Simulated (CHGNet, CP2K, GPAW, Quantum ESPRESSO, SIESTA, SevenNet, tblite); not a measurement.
## Running I4/m (COD entry) Ti5Te4, size series (72 atoms) with CP2K

How do the settings of CP2K change the result for I4/m (COD entry) Ti5Te4, size series (72 atoms)? A plane-wave run serves as the yardstick.

Method: the method is named at each step, in CP2K 2026.2.

### Step 1. Set-up

The cell holds 72 atoms: 40 Ti and 32 Te. Cell: a = 10.164 Å, b = 10.164 Å, c = 15.088 Å, α = 90.0°, β = 90.0°, γ = 90.0°. It derives from Ti5Te4 (I4/m (measured, COD)), repeated 1×1×4. I4/m (COD entry) Ti5Te4 (cell 10.16, 10.16, 3.772, 90, 90, 90), 1 x 1 x 4 conventional cells; every coordinate displaced by a Gaussian of 0.05 Å. Then every atom was moved at random, 0.05 Å r.m.s. a Cartesian component.

The yardstick, on the same geometry:

| Quantity | Value |
| --- | --- |
| method | Kohn-Sham DFT, PBE, SSSP efficiency 1.3.0 pseudopotentials, plane waves (Quantum ESPRESSO 7.5); sssp-pbe-1.3.0-efficiency, cutoffs 45/360 Ry, Γ point |
| r.m.s. force component | 0.703 eV/Å |
| longest force | 2.806 eV/Å |
| pressure | 1.668 GPa |
| time | 6 min on 4 MPI ranks of Arm Neoverse V1, shared host |
| CPU time | 24 min |

### Step 2. PBE, DZVP-MOLOPT-SR, 800/50 Ry, diagonalisation

Method: Kohn-Sham DFT, PBE, GTH-PBE pseudopotentials, Gaussian and plane waves, DZVP-MOLOPT-SR-GTH, diagonalisation.

input.inp reads:

```
&GLOBAL
  PROJECT cell
  RUN_TYPE ENERGY_FORCE
  PRINT_LEVEL LOW
&END GLOBAL
&FORCE_EVAL
  METHOD QS
  STRESS_TENSOR ANALYTICAL
  &DFT
    BASIS_SET_FILE_NAME BASIS_MOLOPT
    POTENTIAL_FILE_NAME GTH_POTENTIALS
    &MGRID
      CUTOFF 800
      REL_CUTOFF 50
      NGRIDS 5
    &END MGRID
    &QS
      EPS_DEFAULT 1.0E-12
    &END QS
    &SCF
      SCF_GUESS ATOMIC
      EPS_SCF 5.0E-06
      MAX_SCF 200
      ADDED_MOS 51
      &DIAGONALIZATION
        ALGORITHM STANDARD
      &END DIAGONALIZATION
      &SMEAR ON
        METHOD FERMI_DIRAC
        ELECTRONIC_TEMPERATURE [K] 580
      &END SMEAR
      &MIXING
        METHOD BROYDEN_MIXING
        ALPHA 0.15
        NBROYDEN 12
      &END MIXING
      &PRINT
        &RESTART OFF
        &END RESTART
      &END PRINT
    &END SCF
    &XC
      &XC_FUNCTIONAL PBE
      &END XC_FUNCTIONAL
    &END XC
    &PRINT
      &MULLIKEN ON
      &END MULLIKEN
      &HIRSHFELD ON
        SHAPE_FUNCTION DENSITY
      &END HIRSHFELD
      &MO ON
        EIGENVALUES T
        OCCUPATION_NUMBERS T
        MO_INDEX_RANGE 325 348
        &EACH
          QS_SCF 0
        &END EACH
        ADD_LAST NUMERIC
      &END MO
    &END PRINT
  &END DFT
  &SUBSYS
    &CELL
      A 10.16400 0.00000 0.00000
      B 0.00000 10.16400 0.00000
      C 0.00000 0.00000 15.08800
    &END CELL
    &TOPOLOGY
      COORD_FILE_NAME structure.xyz
      COORD_FILE_FORMAT XYZ
    &END TOPOLOGY
    &KIND Ti
      BASIS_SET DZVP-MOLOPT-SR-GTH-q12
      POTENTIAL GTH-PBE-q12
    &END KIND
    &KIND Te
      BASIS_SET DZVP-MOLOPT-SR-GTH-q6
      POTENTIAL GTH-PBE-q6
    &END KIND
  &END SUBSYS
  &PRINT
    &FORCES ON
    &END FORCES
    &STRESS_TENSOR ON
    &END STRESS_TENSOR
  &END PRINT
&END FORCE_EVAL
```

structure.xyz reads:

```xyz
72

Ti 0.01250 0.06007 0.02384
Ti 5.16524 5.10914 1.94394
Ti 3.14057 6.35870 15.05963
Ti 6.91498 3.69441 14.97680
Ti 3.89373 3.21284 0.00241
Ti 6.23216 6.95106 0.06382
Ti 8.22766 1.27568 1.76545
Ti 1.92374 8.98315 1.89249
Ti 9.00663 8.24128 1.87891
Ti 1.19437 1.73266 1.87423
Te 0.58982 7.29379 0.03229
Te 9.60528 2.88759 15.05963
Te 2.80404 0.46500 0.05733
Te 7.30832 9.41410 15.03595
Te 5.66684 2.20691 1.72561
Te 4.44309 7.86582 1.85718
Te 8.03850 5.74317 1.96023
Te 2.21778 4.58833 1.99584
Ti 10.15810 10.12212 3.76672
Ti 5.06564 5.20194 5.68908
Ti 3.17798 6.34437 3.70727
Ti 7.02383 3.78751 3.79011
Ti 3.83925 3.10571 3.70290
Ti 6.40291 6.86416 3.85559
Ti 8.25632 1.23930 5.55932
Ti 1.78612 8.88791 5.60610
Ti 9.04576 8.25042 5.84343
Ti 1.21704 1.84009 5.58075
Te 0.53574 7.37652 3.79720
Te 9.63801 2.94827 3.66608
Te 2.86320 0.52761 3.75555
Te 7.26421 9.59177 3.67393
Te 5.57983 2.30123 5.61108
Te 4.39268 7.98738 5.70492
Te 7.94550 5.60768 5.61123
Te 2.33681 4.47887 5.66434
Ti 0.05854 0.07237 7.52303
Ti 4.90240 5.01380 9.31895
Ti 3.22585 6.34711 7.52288
Ti 7.05219 3.86801 7.47776
Ti 3.83772 3.20156 7.62563
Ti 6.34813 6.89881 7.59605
Ti 8.36436 1.26115 9.50333
Ti 1.93533 8.84634 9.46787
Ti 8.87388 8.34708 9.38504
Ti 1.27060 1.67757 9.49277
Te 0.55211 7.33871 7.47822
Te 9.60061 2.83291 7.51458
Te 2.87418 0.65568 7.49843
Te 7.29989 9.45049 7.53072
Te 5.65657 2.13922 9.41536
Te 4.39766 7.96461 9.41612
Te 7.98392 5.73768 9.42955
Te 2.19268 4.53274 9.59718
Ti 0.08019 0.01220 11.24629
Ti 5.09786 5.10589 13.22101
[... 12 atom lines left out ...]
Te 5.71898 2.15812 13.23746
Te 4.59453 7.99338 13.19974
Te 7.89296 5.72050 13.18495
Te 2.33884 4.43435 13.12128
```

On the command line:

```
OMP_NUM_THREADS=1 mpirun -np 4 cp2k.psmp -i input.inp > output.txt
```

Numbers of over 12 decimals in the logs are rounded to 6 here.

Log:

```text
CP2K| version string:                                       CP2K version 2026.2
 CP2K| Input file name                                                 input.inp
 GLOBAL| Basis set file name                                        BASIS_MOLOPT
 GLOBAL| Potential file name                                      GTH_POTENTIALS
 GLOBAL| Run type                                                   ENERGY_FORCE
 GLOBAL| Total number of message passing processes                             4
 GLOBAL| Number of threads for this process                                    1
 TOTAL NUMBERS AND MAXIMUM NUMBERS
  Total number of            - Atomic kinds:                                   2
                             - Atoms:                                         72
                             - Shell sets:                                    72
                             - Shells:                                       480
                             - Primitive Cartesian functions:                400
                             - Cartesian basis functions:                   1688
                             - Spherical basis functions:                   1456
  Maximum angular momentum of- Orbital basis functions:                        3
                             - Local part of the GTH pseudopotential:          2
                             - Non-local part of the GTH pseudopotential:      4
 SCF PARAMETERS         Density guess:                                    ATOMIC
                        max_scf:                                             200
                        eps_scf:                                        5.00E-06
                        added MOs                                        51    0
                        Mixing method:                            BROYDEN_MIXING
                                                charge density mixing in g-space
                        Smear method:                                FERMI_DIRAC
                        Electronic temperature [K]:                        580.0
                        Electronic temperature [a.u.]:                  1.84E-03
                        Accuracy threshold:                             1.00E-10
 Extrapolation method: initial_guess
 Number of electrons:                                                        672
 Number of occupied orbitals:                                                336
 Number of molecular orbitals:                                               387
 Number of orbital functions:                                               1456
 Number of independent orbital functions:                                   1456
 SCF WAVEFUNCTION OPTIMIZATION
  Step     Update method      Convergence         Total energy    Change
     1 NoMix/Diag. 0.15E+00     1.81929892     -2605.3622631959 -2.61E+03
     2 Broy./Diag. 0.15E+00     0.39786408     -2587.2571402487  1.81E+01
     3 Broy./Diag. 0.15E+00     0.17487601     -2595.5298342859 -8.27E+00
     4 Broy./Diag. 0.15E+00     0.12254042     -2597.2825922286 -1.75E+00
[...]
24 Broy./Diag. 0.15E+00     0.00000584     -2590.5881059990  2.92E-04
    25 Broy./Diag. 0.15E+00     0.00000450     -2590.5880084216  9.76E-05
  *** SCF run converged in    25 steps ***
  Electronic density on regular grids:       -671.9999999998        0.0000000002
  Core density on regular grids:              671.9999999992       -0.0000000008
  Total charge density on r-space grids:       -0.0000000005
  Total charge density g-space grids:          -0.0000000005
  Overlap energy of the core charge distribution:               2.9179e-10
  Self energy of the core charge distribution:              -4841.133942
  Core Hamiltonian energy:                                   1208.379205
  Hartree energy:                                            1395.942693
  Exchange-correlation energy:                               -353.753329
  Electronic entropic energy:                                  -0.022635
  Fermi energy:                                                 0.331993
  Total energy:                                             -2590.588008
  Total energy (extrapolated to T->0):                      -2590.576691
 MO| EIGENVALUES AND OCCUPATION NUMBERS
 MO|
 MO|  Index      Eigenvalue [a.u.]        Eigenvalue [eV]             Occupation
 MO|    325               0.314950               8.570239               1.999813
 MO|    326               0.315878               8.595468               1.999691
 MO|    327               0.316356               8.608485               1.999599
[...]
MO|    347               0.338836               9.220191               0.047076
 MO|    348               0.339904               9.249258               0.026592
 MO| Sum:                                                             672.000000
 MO| E(Fermi):            0.331993 a.u.          9.033997 eV
 !-----------------------------------------------------------------------------!
                     Mulliken Population Analysis
 #  Atom  Element  Kind  Atomic population                           Net charge
       1     Ti       1         12.230839                             -0.230839
       2     Ti       1         12.199432                             -0.199432
       3     Ti       1         12.327624                             -0.327624
[...]
71     Te       2          5.593095                              0.406905
      72     Te       2          5.604419                              0.395581
 # Total charge                            672.000000                  0.000000
 !-----------------------------------------------------------------------------!
 !-----------------------------------------------------------------------------!
                           Hirshfeld Charges
  #Atom  Element  Kind  Ref Charge     Population                    Net charge
      1       Ti     1      12.000         12.064                        -0.064
      2       Ti     1      12.000         12.052                        -0.052
      3       Ti     1      12.000         12.003                        -0.003
[...]
71       Te     2       6.000          5.978                         0.022
     72       Te     2       6.000          5.983                         0.017
  Total Charge                                                           -0.000
 !-----------------------------------------------------------------------------!
 ENERGY| Total FORCE_EVAL ( QS ) energy [hartree]          -2590.588314
 FORCES| Atomic forces [hartree/bohr]
 FORCES|   Atom     x               y               z               |f|
 FORCES|      1 -1.23762570E-02 -1.62329560E-02 -3.61418660E-03   2.07302422E-02
 FORCES|      2 -9.88150240E-03 -1.21021335E-02 -9.73136984E-04   1.56541599E-02
 FORCES|      3  7.46734684E-03 -3.28501867E-03 -3.23003669E-03   8.77415258E-03
[...]
FORCES|     71  2.03054348E-03 -1.28151639E-02  6.37188794E-03   1.44551890E-02
 FORCES|     72 -1.52413609E-02  5.55186829E-03  1.45988985E-02   2.18231565E-02
 FORCES| Sum    -3.10406601E-05 -4.97084166E-05  2.64614838E-05
 FORCES| Total atomic force                                       6.43013171E-05
 STRESS| Analytical stress tensor [bar]
 STRESS|                        x                   y                   z
 STRESS|      x        3.00445828388E+04  -4.24676770811E+03   3.09558423930E+03
 STRESS|      y       -4.24676770811E+03   2.07796843533E+04   8.49204583556E+02
 STRESS|      z        3.09558423930E+03   8.49204583556E+02   2.96964450758E+04
 STRESS| 1/3 Trace                                             2.68402374226E+04
```

Banners, paths, timers and routine set-up lines are dropped from the logs unmarked, and long logs keep their key lines alone; longer cuts are marked.

Compared with the plane-wave run:

```
r.m.s. force component                  : 0.7139 eV/Å
r.m.s. difference of force components   : 24.9 meV/Å
longest difference of force vectors     : 78.18 meV/Å
force difference over r.m.s. force      : 3.542 %
slope of forces against the reference's : 1.015
correlation of force components         : 0.9995
pressure                                : 2.684 GPa
pressure difference                     : 1.016 GPa
```

Length of the force difference by element (eV/Å):

```tsv
element	atoms	mean	most
Te	32	0.056	0.078
Ti	40	0.023	0.053
```

The surroundings of Ti55, whose charge lies farthest from its element's mean, nearest first, numbered as they follow in the input and with coordinates relative to it.

```tsv
atom	x	y	z	distance (Å)	bonds	Hirshfeld charge (e)	Fx	Fy	Fz (eV/Å)
Ti55	0.00	0.00	0.00	0.00	4	-0.07	-0.74	-0.35	0.28
Ti46	1.19	1.67	-1.75	2.70	5	-0.02	-0.58	1.74	-0.94
Te67	2.77	0.68	0.07	2.85	6	0.01	1.09	-1.91	0.44
Ti43	-1.88	1.25	-1.74	2.85	5	-0.01	-0.86	-0.72	-1.05
Ti44	1.86	-1.33	-1.78	2.89	5	0.00	-1.07	0.46	-0.04
Ti64	1.21	1.75	1.97	2.90	5	0.00	-0.67	0.81	0.11
Te66	-0.70	2.83	-0.04	2.92	6	0.02	0.41	0.59	1.52
Te65	0.37	-2.89	0.13	2.92	6	0.03	1.24	-0.21	-1.13
Ti62	1.71	-1.28	2.02	2.94	5	-0.01	0.66	0.11	-0.70
Ti45	-1.37	-1.83	-1.86	2.95	5	-0.01	0.37	-0.12	0.45
Ti63	-1.28	-1.92	1.84	2.95	5	-0.02	-0.64	0.57	1.25
Te68	-2.90	-0.57	0.14	2.96	6	0.02	-0.45	-0.19	-0.99
Ti61	-2.05	1.18	1.93	3.05	5	-0.01	1.09	0.73	0.54
```

Forces lie 3.5 % from the reference's.

### Step 3. PBE, SZV-MOLOPT-SR, 800/50 Ry, diagonalisation

Method: Kohn-Sham DFT, PBE, GTH-PBE pseudopotentials, Gaussian and plane waves, SZV-MOLOPT-SR-GTH, diagonalisation.

input.inp: that of step 2 with these lines changed.

```diff
@@ -23,3 +23,3 @@
       MAX_SCF 200
-      ADDED_MOS 51
+      ADDED_MOS 36
       &DIAGONALIZATION
@@ -73,3 +73,3 @@
     &KIND Ti
-      BASIS_SET DZVP-MOLOPT-SR-GTH-q12
+      BASIS_SET SZV-MOLOPT-SR-GTH-q12
       POTENTIAL GTH-PBE-q12
@@ -77,3 +77,3 @@
     &KIND Te
-      BASIS_SET DZVP-MOLOPT-SR-GTH-q6
+      BASIS_SET SZV-MOLOPT-SR-GTH-q6
       POTENTIAL GTH-PBE-q6
```

structure.xyz is that of step 2.

On the command line:

```
OMP_NUM_THREADS=2 cp2k.psmp -i input.inp > output.txt
```

Log:

```text
CP2K| version string:                                       CP2K version 2026.2
 CP2K| Input file name                                                 input.inp
 GLOBAL| Basis set file name                                        BASIS_MOLOPT
 GLOBAL| Potential file name                                      GTH_POTENTIALS
 GLOBAL| Run type                                                   ENERGY_FORCE
 GLOBAL| Total number of message passing processes                             1
 GLOBAL| Number of threads for this process                                    2
 TOTAL NUMBERS AND MAXIMUM NUMBERS
  Total number of            - Atomic kinds:                                   2
                             - Atoms:                                         72
[... lines left out ...]
                        Smear method:                                FERMI_DIRAC
[... lines left out ...]
 Number of electrons:                                                        672
[... lines left out ...]
  Step     Update method    Convergence         Total energy    Change
[... lines left out ...]
  *** SCF run converged in    28 steps ***
[... lines left out ...]
  Fermi energy:                                                 0.382826
  Total energy:                                             -2586.445473
  Total energy (extrapolated to T->0):                      -2586.435687
[... lines left out ...]
 MO| E(Fermi):            0.382826 a.u.         10.417236 eV
[... lines left out ...]
 !-----------------------------------------------------------------------------!
 !-----------------------------------------------------------------------------!
                           Hirshfeld Charges
  #Atom  Element  Kind  Ref Charge     Population                    Net charge
      1       Ti     1      12.000         12.079                        -0.079
      2       Ti     1      12.000         12.067                        -0.067
      3       Ti     1      12.000         11.951                         0.049
[...]
71       Te     2       6.000          6.028                        -0.028
     72       Te     2       6.000          6.030                        -0.030
  Total Charge                                                           -0.000
 !-----------------------------------------------------------------------------!
 ENERGY| Total FORCE_EVAL ( QS ) energy [hartree]          -2586.445588
 FORCES| Atomic forces [hartree/bohr]
 FORCES|   Atom     x               y               z               |f|
 FORCES|      1 -1.40606217E-02 -1.47426169E-02 -1.96263628E-03   2.04669924E-02
 FORCES|      2 -7.18369638E-03 -1.25395971E-02  2.29412644E-03   1.46324982E-02
 FORCES|      3  1.94039948E-02 -1.43324536E-02 -5.96003656E-03   2.48486675E-02
[...]
FORCES|     71  2.81500075E-03 -1.23668498E-02  8.01833839E-03   1.50052309E-02
 FORCES|     72 -1.70571928E-02  5.86395070E-03  1.86491537E-02   2.59446464E-02
 FORCES| Sum    -1.16814267E-05 -2.19547207E-05  3.78843946E-05
 FORCES| Total atomic force                                       4.53176880E-05
 STRESS| Analytical stress tensor [bar]
 STRESS|                        x                   y                   z
 STRESS|      x        6.90390640147E+04  -4.27825326800E+03   3.22450828898E+03
 STRESS|      y       -4.27825326800E+03   5.68450749537E+04   4.98658902495E+02
 STRESS|      z        3.22450828898E+03   4.98658902495E+02   7.92014630170E+04
 STRESS| 1/3 Trace                                             6.83618673285E+04
```

Compared with the plane-wave run:

| Item | Value |
| --- | --- |
| r.m.s. force component | 0.8484 eV/Å |
| r.m.s. difference of force components | 414.7 meV/Å |
| longest difference of force vectors | 1446 meV/Å |
| force difference over r.m.s. force | 58.98 % |
| slope of forces against the reference's | 1.054 |
| correlation of force components | 0.8736 |
| pressure | 6.836 GPa |
| pressure difference | 5.168 GPa |

This is a coarse setting, run to see what it loses.

Against the first run (3.5 %), the force difference from the reference is 59 %, with 528 basis functions against 1456: the smaller basis costs accuracy.

The difference per atom is largest on Ti (0.86 eV/Å on average, against 0.24 on Te).

(Part 1 of 2 ends here.)

[Also dropped from logs without a mark: logging warnings of Python, and SIESTA's first energy breakdown and zero terms.]

[Logs are printed without paths, hosts, clocks, repeated set-up lines and the standing remarks that a program may print on its own settings, such as how far it seeks lower states.]

[Hosts, paths, dates, database ids (printed as entryN), source tags and the programs' standing remarks are cut or masked in the printed files.]
